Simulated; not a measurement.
# Charge state +1 of Lu_Mg in MgO (Fm-3m), part 2 of 2

How does the lattice of MgO (Fm-3m) respond to Lu_Mg at charge +1, and which states lie at the filling edge? The model is a cell of 54 host atoms with 1 Mg taken out and 1 Lu put in.

Plane-wave PAW DFT, r2SCAN; relaxation and single points of a defect supercell at fixed charge in a uniform background.

So far: Set-up; Geometry, r2SCAN.

## (3) Single point on the relaxed structure

Level of this step: plane-wave PAW DFT, r2SCAN; single point of a charged defect supercell on the structure relaxed with r2SCAN; PAW set soft_1.

The relaxed structure is kept and the sampling changed to a 2×2×2 shifted mesh. This run also reports how far each state near the gap is spread.

The sampling is now a 2×2×2 shifted mesh.

Contents of qp1.point/input.yaml:

```yaml
crystal:
  checkpoint: "../qp1.relax.run"
  host: checkpoint
total_charge: 1
basis:
  ecutwfc: 500
  xc_grid: 2
hamiltonian:
  xc: r2scan
  pseudopotentials: { kind: paw, paw: { folder: soft_1 } }
kpoints:
  mp_grid: { grid: [2, 2, 2], shift: [0.5, 0.5, 0.5] }
scf:
  occupations: { method: fermi_dirac, width: 0.01 }
  max_iter: 100
output:
  forces: true
  eigenvalues: true
  charged_corrections:
    epsilon: 3.24
    static_epsilon: 10.37
    defect_position: [0.666667, 0.666667, 0.333333]
  eigenstates: { localisation: true }
  populations: true
  band_densities: [{ bands: [v1, v1] }, { bands: [c1, c1] }]
  write_density: true
  write_potential: true
  volumetric_format: npy
checkpoint:
  read: "../qp1.relax.run"
  write: "../qp1.point.run"
  compress: false
  write_wavefunctions: false
  write_every: 100000
```

The run is started by

```sh
dft run input.yaml --threads 4 --pin off --max-ram 7536MiB --backend cpu --events-out ev --progress --plain --runs-dir out
```

Numbers of over 12 decimals in the logs are rounded to 6 here.

Log:

```text
[...]
crystal.checkpoint: the structure is that of <dir>, a `relax` run, at its step 4: its result, under r2scan at a charge of 1 e; 54 atoms read, 0 with a starting moment; crystal.structure_sha256 for this input is
Lu: projections on atomic orbitals take those of the free atom [Kr 4d10] 4f14 5s2 5p6 5d1 6s2, of charge +0.00 (hamiltonian.pseudopotentials.projection_atoms); the dataset's partial waves leave at most 4.6e-5 of an orbital's norm unspanned inside its sphere
[...]
Crystal: 54 atoms, lattice volume = 502.776 Å³
Basis set: ecut = 500 eV, 12675 PW (Γ), exchange–correlation on 144×144×144 points (8 copies of the dense FFT grid, shifted against one another)
Bands: 277, of which v1, the nominal top of the filled ones, is band 223 counted from 1 (222 counted from 0)
Symmetry: 1 space group operations
[...]
k-points: 4 of 8 (time reversal used)
[...]
SCF iter   7: F=-80284.370531 eV  HF=-80284.370531 eV  |F-HF|=2.69e-8  |Δ(HF+E_count)|=   8.54e-8  Δρ=4.74e-6  dr2=5.49e-8  dr2_τ=7.97e-9  ethr=2.24e-11  ⟨swp⟩=8.5  Hψ=6050  notcnv=0
SCF 1 converged in 7 iterations: F = -80284.370531 eV  dr2 = 5.49e-8
[...]
SCF converged after 7 iterations
Free energy (F): -80284.370531 eV
[...]
Internal energy: -80284.370531 eV  (E = F + TS)
E sigma→0 (E₀):  -80284.370531 eV
Fermi energy:    11.331045 eV
[...]
--- Forces (eV/Å), atoms counted from 1 ---
  atom   1  Mg     0.00041674    -0.00101985     0.00185823
  atom   2  O      0.00903681     0.00498205     0.00451575
  [... 18 atoms left out ...]
  atom  21  Mg    -0.00911259    -0.00453383    -0.00188699
  [... 6 atoms left out ...]
  atom  28  O     -0.00966935     0.00351266    -0.04813981
  [... 3 atoms left out ...]
  atom  32  O     -0.00811208    -0.03847656    -0.00196094
  atom  33  Mg    -0.00120056     0.00343200     0.01209469
  atom  34  O      0.04674110     0.01568791     0.00765497
  [... 9 atoms left out ...]
  atom  44  O     -0.04833054    -0.00703164    -0.00997333
  [... 1 atom left out ...]
  atom  46  O      0.00467991     0.04787854    -0.00625202
  [... 2 atoms left out ...]
  atom  49  Mg     0.00308835     0.00817117     0.00437776
  atom  50  O      0.01053821    -0.00353965     0.04967757
  atom  51  Lu     0.00315292    -0.00495729    -0.00012157
  [... 3 atoms left out ...]
  max |Σ_I F_I| component: 9.93e-3 eV/Å
--- Charged-cell corrections in eV (Makov–Payne, q = +1.000 e, ε = 3.240 of the electrons, 10.370 with the ions) ---
[...]
E_corr1          = +0.807157  (monopole, q²α_M/2εL)
  F Makov-Payne    = n/a  (the rows are of the electrons' constant alone; dft place-levels tells what screens the charge)
[...]
--- Band table (eV) ---
[...]
[... further k-points left out ...]
--- Löwdin populations: 54 sites ---
  site symbol       q [e]
     0     Mg      8.4306
     1      O      7.4211
  [... 18 atoms left out ...]
    20     Mg      8.4152
  [... 6 atoms left out ...]
    27      O      7.2095
  [... 3 atoms left out ...]
    31      O      7.2097
    32     Mg      8.4153
    33      O      7.2098
  [... 9 atoms left out ...]
    43      O      7.2093
  [... 1 atom left out ...]
    45      O      7.2096
  [... 2 atoms left out ...]
    48     Mg      8.4153
    49      O      7.2097
    50     Lu     24.3908
  [... 3 atoms left out ...]
  spilling = 0.007914 (of n_electrons = 446.000000)
--- Band densities, each state counted as filled ---
  window                                       electrons  max residual (eV)  cut levels
  bands: [v1, v1]                               2.000000             2.4e-9           1
  bands: [c1, c1]                               2.000000             1.7e-4           0
```

Run time: 64 s. Hardware: 4 threads of Arm Neoverse V1, shared host; peak memory 3.5 GiB; 4.2 min of CPU time.

The column dr2 measures how far the density is from self-consistency, as an energy; F and HF (Harris–Foulkes) agree once it is small.

Under r2SCAN at a 2×2×2 shifted mesh the largest force component on this structure is 0.05 eV/Å.

States next to the filling edge at the first k-point, on the run's own zero (eigenstates.tsv). The participation number counts the atoms that a state is spread over, of 54; bands count from 0.

```
spin  band  energy (eV)  occupation  participation  largest share on  share
both   217        7.802        2.00           19.2                O2   0.10
both   218        7.948        2.00           17.4              Lu51   0.16
both   219        7.948        2.00           17.4              Lu51   0.16
both   220        7.980        2.00            5.7              Lu51   0.39
both   221        8.265        2.00           20.7              Lu51   0.15
both   222        8.265        2.00           20.6              Lu51   0.15
both   223       14.390        0.00           53.4               O28   0.02
both   224       15.513        0.00            4.1              Lu51   0.47
both   225       15.534        0.00            3.9              Lu51   0.49
both   226       15.536        0.00            3.9              Lu51   0.49
both   227       16.346        0.00           52.7               O28   0.02
```

Under r2SCAN at the first k-point of a 2×2×2 shifted mesh, the highest filled state is spread over 21 of 54 atoms, and the lowest empty one, 6.13 eV above it, is spread over 53 of 54 atoms.

Valence electrons by atom (Löwdin), nearest atoms first, with the excess over far atoms of the same element, which can also hold differences between inequivalent host sites (the log counts sites from 0):

```
atom  distance from the centre (Å)  electrons  excess
Lu51                          0.01     24.391       -
 O32                          2.15      7.210  -0.212
 O28                          2.16      7.209  -0.212
 O34                          2.16      7.210  -0.211
 O44                          2.16      7.209  -0.212
 O50                          2.16      7.210  -0.212
 O46                          2.16      7.210  -0.212
Mg33                          3.03      8.415  -0.017
```

Smooth density of the highest filled band in the ac plane at fractional y = 0.667, through the centre, with atoms of Mg and Lu within 0.45 Å of it.

Ten steps, logarithmic in the rise over the least value, from '0' (0.0 Å⁻³) to '9' (1.2 Å⁻³), each cell a mean:
```
0000000000000000000000000
0000000000000000000000000
0000000000000000000000000
0000000000000000000000000
0000000000000000000000000
0000000000000000000000000
0000000000000000000000000
0000000000000000000000000
0000000000000000000000000
0000000000000000000000000
0000000000000000000000000
0000000000000000000000000
0000000000000000000000000
0000000000000003300000000
0000000000000026761000000
0000000000000017995000000
0000000000000004897200000
0000000000000000354100000
0000000000000000001000000
0000000000000000000000000
0000000000000000000000000
0000000000000000000000000
0000000000000000000000000
0000000000000000000000000
```
Columns run along a (8.9 Å), rows up along c (8.9 Å). Atoms in or near the plane, at fractional coordinates: Mg at (0.01, 0.99), Mg at (0.01, 0.33), Mg at (0.00, 0.67), Mg at (0.33, 0.00), Mg at (0.33, 0.33), Mg at (0.33, 0.67), Mg at (0.67, 0.99), Lu at (0.67, 0.33), Mg at (0.67, 0.67).

Smooth density of the lowest empty band in the ac plane at fractional y = 0.667, through the centre, with atoms of Mg and Lu within 0.45 Å of it.

Values in units of 1e-3 Å⁻³, 13 rows by 16 columns, each cell a mean:
```
3.4 2.4 3.4 3.3 3.0 2.8 2.3 3.8 3.5 3.3 3.2 2.9 3.6 4.0 3.9 3.0
3.3 3.4 3.7 3.1 3.1 3.5 3.5 4.1 3.6 3.2 3.6 3.4 3.9 3.8 3.0 3.3
3.5 3.0 3.3 3.7 3.3 3.5 3.2 3.2 4.0 3.7 3.5 3.5 3.3 3.9 3.9 3.5
2.7 3.2 3.3 3.3 2.5 3.2 3.4 3.8 4.2 3.0 3.3 2.9 3.4 3.7 3.4 2.3
3.2 2.6 3.6 3.4 2.9 3.5 3.1 5.5 5.3 5.0 3.7 3.0 3.4 3.7 3.6 2.7
3.2 3.5 3.8 3.0 3.6 4.5 5.6 6.9 5.8 5.9 6.8 5.8 5.4 4.1 3.1 3.5
3.7 3.6 3.9 3.9 3.9 4.9 5.6 6.0 5.6 5.4 6.5 6.4 6.0 5.7 4.5 3.7
3.0 3.3 3.4 3.7 2.8 3.8 5.8 5.7 5.1 3.7 5.5 3.4 4.8 6.3 5.8 3.0
4.4 2.8 3.7 3.6 2.8 4.3 4.2 7.0 6.0 4.7 8.4 6.4 4.9 6.4 6.6 3.3
3.3 2.9 3.7 3.2 3.2 2.9 3.5 6.4 5.8 4.2 3.8 5.2 4.0 5.4 5.8 5.3
4.6 3.8 4.0 3.7 3.5 3.8 3.9 5.0 5.9 6.0 6.4 6.2 5.1 5.8 5.8 5.4
4.3 3.3 3.2 4.0 3.4 3.4 3.4 3.3 4.7 5.6 6.3 6.7 5.7 6.3 6.9 5.2
3.4 3.1 3.4 3.6 2.3 3.4 2.8 3.6 3.8 2.9 3.5 4.0 5.4 5.4 5.2 2.7
```
Columns run along a (8.9 Å), rows up along c (8.9 Å). Atoms in or near the plane, at fractional coordinates: Mg at (0.01, 0.99), Mg at (0.01, 0.33), Mg at (0.00, 0.67), Mg at (0.33, 0.00), Mg at (0.33, 0.33), Mg at (0.33, 0.67), Mg at (0.67, 0.99), Lu at (0.67, 0.33), Mg at (0.67, 0.67).

Electrostatic potential energy in the ac plane at fractional y = 0.667, through the centre, with atoms of Mg and Lu within 0.45 Å of it. With pseudopotentials it is smooth inside the atoms' cores, unlike the true potential.

Ten even steps from '0' (-83 eV) to '9' (12 eV), each cell a mean:
```
0169998511589996103899984
5479999865699999645899998
9889999998999999988999999
9999999999999999999999999
9999999999999999999999999
8999997679999987789999977
4799995226999983148999852
0389996102799983005899950
0269998511699997313899984
6579999876799999866899998
9899999999999999999999999
9999999999999999999999999
9999999999999988899999999
8999998789999875679999987
3799996237999862137999862
0379996102799962004799961
0169998411699985102699984
6579999865799998544689998
9899999998999999877899999
9999999999999999999999999
9999999999999999999999999
8999998789999987899999987
4799996336999984368999863
0389997201799983016999961
```
Columns run along a (8.9 Å; values clipped at the 3rd and 97th percentile), rows up along c (8.9 Å). Atoms in or near the plane, at fractional coordinates: Mg at (0.01, 0.99), Mg at (0.01, 0.33), Mg at (0.00, 0.67), Mg at (0.33, 0.00), Mg at (0.33, 0.33), Mg at (0.33, 0.67), Mg at (0.67, 0.99), Lu at (0.67, 0.33), Mg at (0.67, 0.67).

## (4) Results

```yaml
charge: +1
total_moment: none, the run has no spin polarisation
energy_gained_in_the_first_finished_relaxation_of_this_state_as_set_up: 1.27 eV, from the randomly displaced start
largest_displacement_from_the_ideal_sites: 0.06 Å
neighbours_of_lu51: O 2.16, O 2.16, O 2.16, O 2.16, O 2.16, O 2.16 Å
move_of_lu51_off_its_site: 0.00 Å
highest_filled_state_at_the_first_k_point: spread over 21 of 54 atoms
lowest_empty_state_at_the_first_k_point: 6.13 eV above it, spread over 53 of 54 atoms
```

**Reading.** At charge +1 the cell relaxes by 1.27 eV from its start (a figure that depends in part on that start) in its first finished relaxation; after the last one (r2SCAN) atoms stand up to 0.06 Å from the ideal sites; at the first k-point the highest filled state is spread over 21 of 54 atoms and the lowest empty one lies 6.13 eV above it. The energy fell by 1.272 eV from the randomly displaced start; against the sites as typed, Mg45 ends farthest off, by 0.06 Å, once the mean shift is taken out. Limits: the images are only 8.9 Å apart; r2SCAN makes the gap too small and tends to spread out bound carriers; spin–orbit coupling, which can matter with heavy atoms, is left out.

[Logs are printed without paths, hosts, clocks, repeated set-up lines and the standing remarks that a program may print on its own settings, such as how far it seeks lower states.]

[Hosts, paths, dates, database ids (printed as entryN), source tags and the programs' standing remarks are cut or masked in the printed files.]

[A defect's name tells the site on which it was built; relaxed atoms can leave that site.]

[For some hosts the program warned that the k-mesh of the response run may be too coarse for force constants and the static dielectric constant; such warnings are not shown here.]
